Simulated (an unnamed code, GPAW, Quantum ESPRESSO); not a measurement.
# Bands by layer and vacuum level of monolayer T-CdI2, part 4 of 7

Wanted: the bands by layer, the work function or ionisation potential, and valence spectra of monolayer T-CdI2.

unnamed code, Quantum ESPRESSO 7.5 and GPAW 26.7.0; DFT, PBEsol, plane-wave PAW, default files, scalar-relativistic (the session's first sound run).

So far, gap on the k-mesh (eV): step 3 (relaxation, PBEsol) 2.58; step 4 (bands by layer, PBEsol) 2.58; step 5 (with spin–orbit coupling, PBEsol spin-orbit) 2.30.

## Step 6: Quantum ESPRESSO: self-consistent run

This step: DFT, PBEsol, plane waves, ultrasoft GBRV pseudopotentials, scalar-relativistic (Quantum ESPRESSO 7.5).

The main run's cell is run in Quantum ESPRESSO, with other potentials, to see which digits hang on the program.

Contents of scf.in:

```
&control
  calculation = 'scf'
  prefix = 'pes'
  outdir = './tmp'
  pseudo_dir = './pp'
  tprnfor = .true.
/
&system
  ibrav = 0
  nat = 3
  ntyp = 2
  ecutwfc = 40.0
  ecutrho = 200.0
  occupations = 'smearing'
  nbnd = 21
  smearing = 'fd'
  degauss = 0.00147
/
&electrons
  conv_thr = 1.8e-08
  mixing_beta = 0.3
  electron_maxstep = 120
  mixing_mode = 'local-TF'
/
ATOMIC_SPECIES
I 126.9045 i_pbesol_v1.uspp.F.UPF
Cd 112.4140 cd_pbesol_v1.uspp.F.UPF
CELL_PARAMETERS angstrom
 4.350896106 0.000000000 0.000000000
 -2.175448053 3.767986556 0.000000000
 0.000000000 0.000000000 18.422143691
ATOMIC_POSITIONS crystal
I 0.666666667 0.333333333 0.589006019
Cd 0.000000000 0.000000000 0.499995890
I 0.333333333 0.666666667 0.410982929
K_POINTS automatic
6 6 1 0 0 0
```

Started as:

```
$ OMP_NUM_THREADS=1 mpirun -n 4 pw.x -nk 4 -in scf.in > scf.out
```

Log:

```text
Program PWSCF v.7.5 starts

     This program is part of the open-source Quantum ESPRESSO suite
     for quantum simulation of materials; please cite
         "P. Giannozzi et al., J. Phys.:Condens. Matter 21 395502 (2009);
         "P. Giannozzi et al., J. Phys.:Condens. Matter 29 465901 (2017);
         "P. Giannozzi et al., J. Chem. Phys. 152 154105 (2020);
          URL
     in publications or presentations arising from this work. More details at

     Parallel version (MPI & OpenMP), running on       4 processor cores
     Number of MPI processes:                 4
     Threads/MPI process:                     1

     MPI processes distributed on     1 nodes
     208561 MiB available memory on the printing compute node when the environment starts

     Current dimensions of program PWSCF are:
     Max number of different atomic species (ntypx) = 10
     Max number of k-points (npk) =  40000
     Max angular momentum in pseudopotentials (lmaxx) =  4
     Message from routine setup:
     using ibrav=0 with symmetry is DISCOURAGED, use correct ibrav instead

     K-points division:     npool     =       4
     Subspace diagonalization in iterative solution of the eigenvalue problem:
     a serial algorithm will be used

     G-vector sticks info
     --------------------
     sticks:   dense  smooth     PW     G-vecs:    dense   smooth      PW
     Sum         931     745    211                97471    69789   10929

     Using Slab Decomposition

     bravais-lattice index     =            0
     lattice parameter (alat)  =       8.2220  a.u.
     unit-cell volume          =    2038.0969 (a.u.)^3
     number of atoms/cell      =            3
     number of atomic types    =            2
     number of electrons       =        26.00
     number of Kohn-Sham states=           21
     kinetic-energy cutoff     =      40.0000  Ry
     charge density cutoff     =     200.0000  Ry
     scf convergence threshold =      1.8E-08
     mixing beta               =       0.3000
     number of iterations used =            8  local-TF  mixing
     Exchange-correlation= SLA  PW   PSX  PSC
                           (   1   4  10   8   0   0   0)

     celldm(1)=   8.222002  celldm(2)=   0.000000  celldm(3)=   0.000000
     celldm(4)=   0.000000  celldm(5)=   0.000000  celldm(6)=   0.000000

     crystal axes: (cart. coord. in units of alat)
               a(1) = (   1.000000   0.000000   0.000000 )
               a(2) = (  -0.500000   0.866025   0.000000 )
               a(3) = (   0.000000   0.000000   4.234103 )

     reciprocal axes: (cart. coord. in units 2 pi/alat)
               b(1) = (  1.000000  0.577350 -0.000000 )
               b(2) = (  0.000000  1.154701  0.000000 )
               b(3) = (  0.000000 -0.000000  0.236178 )

     PseudoPot. # 1 for I  read from file:
     ./pp/i_pbesol_v1.uspp.F.UPF
     Pseudo is Ultrasoft + core correction, Zval =  7.0
     Generated by new atomic code, or converted to UPF format
     Using radial grid of  893 points,  6 beta functions with:
                l(1) =   0
                l(2) =   0
                l(3) =   1
                l(4) =   1
                l(5) =   2
                l(6) =   2
     Q(r) pseudized with  8 coefficients,  rinner =    1.500   1.500   1.500
                                                       1.500   1.500

     PseudoPot. # 2 for Cd read from file:
     ./pp/cd_pbesol_v1.uspp.F.UPF
     Pseudo is Ultrasoft + core correction, Zval = 12.0
     Generated by new atomic code, or converted to UPF format
     Using radial grid of  889 points,  6 beta functions with:
                l(1) =   0
                l(2) =   0
                l(3) =   1
                l(4) =   1
                l(5) =   2
                l(6) =   2
     Q(r) pseudized with  6 coefficients,  rinner =    1.000   1.000   1.000
                                                       1.000   1.000

     atomic species   valence    mass     pseudopotential
     I                 7.00   126.90450     I ( 1.00)
     Cd               12.00   112.41400     Cd( 1.00)

      6 Sym. Ops. (no inversion) found

   Cartesian axes

     site n.     atom                  positions (alat units)
         1        I      tau(   1) = (   0.5000000   0.2886751   2.4939123  )
         2        Cd     tau(   2) = (   0.0000000   0.0000000   2.1170343  )
         3        I      tau(   3) = (  -0.0000000   0.5773503   1.7401442  )

     number of k points=     7  Fermi-Dirac smearing, width (Ry)=  0.0015
                       cart. coord. in units 2pi/alat
        k(    1) = (   0.0000000   0.0000000   0.0000000), wk =   0.0555556
        k(    2) = (   0.0000000   0.1924501   0.0000000), wk =   0.3333333
        k(    3) = (   0.0000000   0.3849002   0.0000000), wk =   0.3333333
        k(    4) = (   0.0000000  -0.5773503   0.0000000), wk =   0.1666667
        k(    5) = (   0.1666667   0.2886751   0.0000000), wk =   0.3333333
        k(    6) = (   0.1666667   0.4811252   0.0000000), wk =   0.6666667
        k(    7) = (   0.3333333   0.5773503   0.0000000), wk =   0.1111111

     Dense  grid:    97471 G-vectors     FFT dimensions: (  40,  40, 160)

     Smooth grid:    69789 G-vectors     FFT dimensions: (  36,  36, 144)

     Check: negative core charge=   -0.000002

     Initial potential from superposition of free atoms

     starting charge      25.4998, renormalised to      26.0000

     negative rho (up, down):  2.142E-02 0.000E+00
     Starting wfcs are   17 randomized atomic wfcs +    4 random wfcs

     Self-consistent Calculation

     iteration #  1     ecut=    40.00 Ry     beta= 0.30
     Davidson diagonalization with overlap
     ethr =  1.00E-02,  avg # of iterations =  9.0

     Threshold (ethr) on eigenvalues was too large:
     Diagonalizing with lowered threshold

     Davidson diagonalization with overlap
     ethr =  9.92E-05,  avg # of iterations =  6.3

     negative rho (up, down):  2.090E-02 0.000E+00

     total energy              =    -244.86474058 Ry
     estimated scf accuracy    <       0.02835098 Ry

     iteration #  2     ecut=    40.00 Ry     beta= 0.30
     Davidson diagonalization with overlap
     ethr =  1.09E-04,  avg # of iterations =  1.0

     negative rho (up, down):  2.011E-02 0.000E+00

     total energy              =    -244.85687956 Ry
     estimated scf accuracy    <       0.01799012 Ry

     iteration #  3     ecut=    40.00 Ry     beta= 0.30
     Davidson diagonalization with overlap
     ethr =  6.92E-05,  avg # of iterations =  2.0

     negative rho (up, down):  2.064E-02 0.000E+00

     total energy              =    -244.85981001 Ry
     estimated scf accuracy    <       0.00050154 Ry

     iteration #  4     ecut=    40.00 Ry     beta= 0.30
     Davidson diagonalization with overlap
     ethr =  1.93E-06,  avg # of iterations =  6.4

     negative rho (up, down):  2.126E-02 0.000E+00

     total energy              =    -244.85981218 Ry
     estimated scf accuracy    <       0.00018036 Ry

     iteration #  5     ecut=    40.00 Ry     beta= 0.30
     Davidson diagonalization with overlap
     ethr =  6.94E-07,  avg # of iterations =  2.0

     negative rho (up, down):  2.120E-02 0.000E+00

     total energy              =    -244.85983151 Ry
     estimated scf accuracy    <       0.00003472 Ry

     iteration #  6     ecut=    40.00 Ry     beta= 0.30
     Davidson diagonalization with overlap
     ethr =  1.34E-07,  avg # of iterations =  1.7

     negative rho (up, down):  2.090E-02 0.000E+00

     total energy              =    -244.85983288 Ry
     estimated scf accuracy    <       0.00002269 Ry

     iteration #  7     ecut=    40.00 Ry     beta= 0.30
     Davidson diagonalization with overlap
     ethr =  8.73E-08,  avg # of iterations =  2.0

     negative rho (up, down):  2.091E-02 0.000E+00

     total energy              =    -244.85983679 Ry
     estimated scf accuracy    <       0.00000926 Ry

     iteration #  8     ecut=    40.00 Ry     beta= 0.30
     Davidson diagonalization with overlap
     ethr =  3.56E-08,  avg # of iterations =  2.3

     negative rho (up, down):  2.129E-02 0.000E+00

     total energy              =    -244.85983323 Ry
     estimated scf accuracy    <       0.00000885 Ry

     iteration #  9     ecut=    40.00 Ry     beta= 0.30
     Davidson diagonalization with overlap
     ethr =  3.40E-08,  avg # of iterations =  2.0

     negative rho (up, down):  2.122E-02 0.000E+00

     total energy              =    -244.85983470 Ry
     estimated scf accuracy    <       0.00000402 Ry

     iteration # 10     ecut=    40.00 Ry     beta= 0.30
     Davidson diagonalization with overlap
     ethr =  1.54E-08,  avg # of iterations =  2.0

     negative rho (up, down):  2.121E-02 0.000E+00

     total energy              =    -244.85983493 Ry
     estimated scf accuracy    <       0.00000054 Ry

     iteration # 11     ecut=    40.00 Ry     beta= 0.30
     Davidson diagonalization with overlap
     ethr =  2.07E-09,  avg # of iterations =  3.9

     negative rho (up, down):  2.121E-02 0.000E+00

     End of self-consistent calculation

          k = 0.0000 0.0000 0.0000 (  8729 PWs)   bands (ev):

   -14.6803 -14.1133 -10.2094 -10.2094 -10.0733 -10.0027 -10.0027  -5.8740
    -3.3936  -3.1749  -3.1749  -2.8857  -2.8857  -0.0691   1.4920   2.9840
     3.2229   3.2452   3.2452   4.0589   5.1866

          k = 0.0000 0.1925 0.0000 (  8711 PWs)   bands (ev):

   -14.5650 -14.0979 -10.1916 -10.1443 -10.0510 -10.0087  -9.9984  -5.9172
    -4.0842  -3.5306  -3.4569  -3.2936  -2.8477   0.4282   2.1495   2.8824
     3.3641   3.5112   3.6759   4.5398   4.8489

          k = 0.0000 0.3849 0.0000 (  8684 PWs)   bands (ev):

   -14.3053 -14.0752 -10.1714 -10.0776 -10.0001  -9.9714  -9.9415  -6.2670
    -5.1354  -4.0797  -4.0300  -3.1500  -2.9162   0.0622   2.3646   3.5276
     4.0310   4.1551   4.3647   4.6735   5.1391

          k = 0.0000-0.5774 0.0000 (  8714 PWs)   bands (ev):

   -14.1207 -14.1055 -10.1690 -10.0881  -9.9844  -9.9485  -9.8414  -6.5690
    -5.5560  -4.2413  -4.1284  -3.1151  -2.9636  -0.2852   2.3076   3.6643
     3.8209   4.1866   5.4120   5.4138   5.6767

          k = 0.1667 0.2887 0.0000 (  8714 PWs)   bands (ev):

   -14.3768 -14.0776 -10.1636 -10.0645 -10.0260  -9.9900  -9.9802  -6.1118
    -4.6954  -4.4598  -3.5847  -3.2998  -3.0461   0.5082   2.9454   3.0628
     3.6002   4.0156   4.2935   4.6773   4.9098

          k = 0.1667 0.4811 0.0000 (  8699 PWs)   bands (ev):

   -14.1566 -14.0714 -10.1270 -10.0598  -9.9914  -9.9622  -9.8966  -6.4620
    -5.3144  -4.6682  -4.1652  -3.3184  -3.0416   0.2381   3.0834   3.5704
     4.0499   4.2583   4.8663   5.4561   5.6564

          k = 0.3333 0.5774 0.0000 (  8676 PWs)   bands (ev):

   -14.0748 -14.0746 -10.0385 -10.0385  -9.9767  -9.9611  -9.9611  -6.4980
    -5.0773  -5.0772  -4.6641  -3.2277  -3.2277   0.4529   3.6014   3.6015
     4.7854   4.8839   5.4373   5.4374   5.4436

     the Fermi energy is    -1.9072 ev

!    total energy              =    -244.85983514 Ry
     estimated scf accuracy    <          7.2E-09 Ry
     smearing contrib. (-TS)   =       0.00000000 Ry
     internal energy E=F+TS    =    -244.85983514 Ry

     The total energy is F=E-TS. E is the sum of the following terms:
     one-electron contribution =    -509.27570517 Ry
     hartree contribution      =     264.80912262 Ry
     xc contribution           =    -134.78300815 Ry
     ewald contribution        =     134.38975557 Ry

     convergence has been achieved in  11 iterations

     negative rho (up, down):  2.121E-02 0.000E+00

     Forces acting on atoms (cartesian axes, Ry/au):

     atom    1 type  1   force =     0.00000000    0.00000000    0.00159130
     atom    2 type  2   force =     0.00000000    0.00000000   -0.00000547
     atom    3 type  1   force =     0.00000000    0.00000000   -0.00158583

     Total force =     0.002247     Total SCF correction =     0.000076

     XML data file, charge density, pseudopotentials, collected wavefunctions

     Called by init_run:

     Called by electrons:

     Called by c_bands:

     Called by *egterg:

     Called by h_psi:

     General routines

     Parallel routines

=------------------------------------------------------------------------------=
   JOB DONE.
=------------------------------------------------------------------------------=
```

This step gave:

```yaml
free_energy: -3331.4878 eV
fermi_energy: -1.907 eV
gap_on_the_k_mesh: 2.563 eV
```

## Step 7: Quantum ESPRESSO: planar potential

pp.x writes the bare plus Hartree potential and average.x takes its planar mean, whose flat part in the vacuum is the vacuum level.

Contents of pp.in:

```
&inputpp
  prefix = 'pes'
  outdir = './tmp'
  filplot = 'v.dat'
  plot_num = 11
/
```

Contents of average.in:

```
1
v.dat
1.0
400
3
3.779
```

Started as:

```
$ OMP_NUM_THREADS=1 pp.x -in pp.in > pp.out
$ OMP_NUM_THREADS=1 average.x < average.in > average.out
```

Log:

```text
[banner, memory and clock lines left out]
Program POST-PROC v.7.5 starts

          URL

     ./tmp/pes.save/

     IMPORTANT: XC functional enforced from input :
     Exchange-correlation= PBESOL
                           (   1   4  10   8   0   0   0)
     Any further DFT definition will be discarded
     Please, verify this is what you really want

     G-vector sticks info

     Check: negative core charge=   -0.000002

     negative rho (up, down):  2.121E-02 0.000E+00

     Calling punch_plot, plot_num =  11
     Writing data to file  v.dat
     Message from routine chdens:
     namelist plot not found or invalid, exiting
```

Numbers from this step:

| Quantity | Value |
| --- | --- |
| ionisation potential, upper face | 6.498 eV |
| upper vacuum level less the lowest empty level (Kohn–Sham affinity) | 3.935 eV |
| ionisation potential, lower face | 6.498 eV |

From the valence-band maximum. The planar mean, electrostatic potential by z:

```
z (Å)  planar mean, electrostatic potential (eV)
  0.0                                       6.50
  0.5                                       6.50
  1.0                                       6.50
  1.5                                       6.50
  2.0                                       6.50
  2.5                                       6.50
  3.0                                       6.50
  3.5                                       6.50
  4.0                                       6.50
  4.5                                       6.49
  5.0                                       6.47
  5.5                                       6.39
  6.0                                       6.03
  6.5                                       4.43
  7.0                                      -2.34
  7.5                                      -9.06
  8.0                                      -6.05
  8.5                                      -1.48
  9.0                                      -3.05
  9.5                                      -2.77
 10.0                                      -1.66
 10.5                                      -7.05
 11.0                                      -8.56
 11.5                                     -0.922
 12.0                                       4.85
 12.5                                       6.12
 13.0                                       6.41
 13.5                                       6.48
 14.0                                       6.49
 14.5                                       6.50
 15.0                                       6.50
 15.5                                       6.50
 16.0                                       6.50
 16.5                                       6.50
 17.0                                       6.50
 17.5                                       6.50
 18.0                                       6.50
```

(Part 4 of 7 ends here.)

[Logs are printed without paths, hosts, clocks, repeated set-up lines and the standing remarks that a program may print on its own settings, such as how far it seeks lower states.]

[Hosts, paths, dates, database ids (printed as entryN), source tags and the programs' standing remarks are cut or masked in the printed files.]

[Maps of the electrostatic potential energy from the unnamed code leave out the sawtooth potential of an applied field or a dipole correction, so their vacuum need not be flat; work functions include it.]
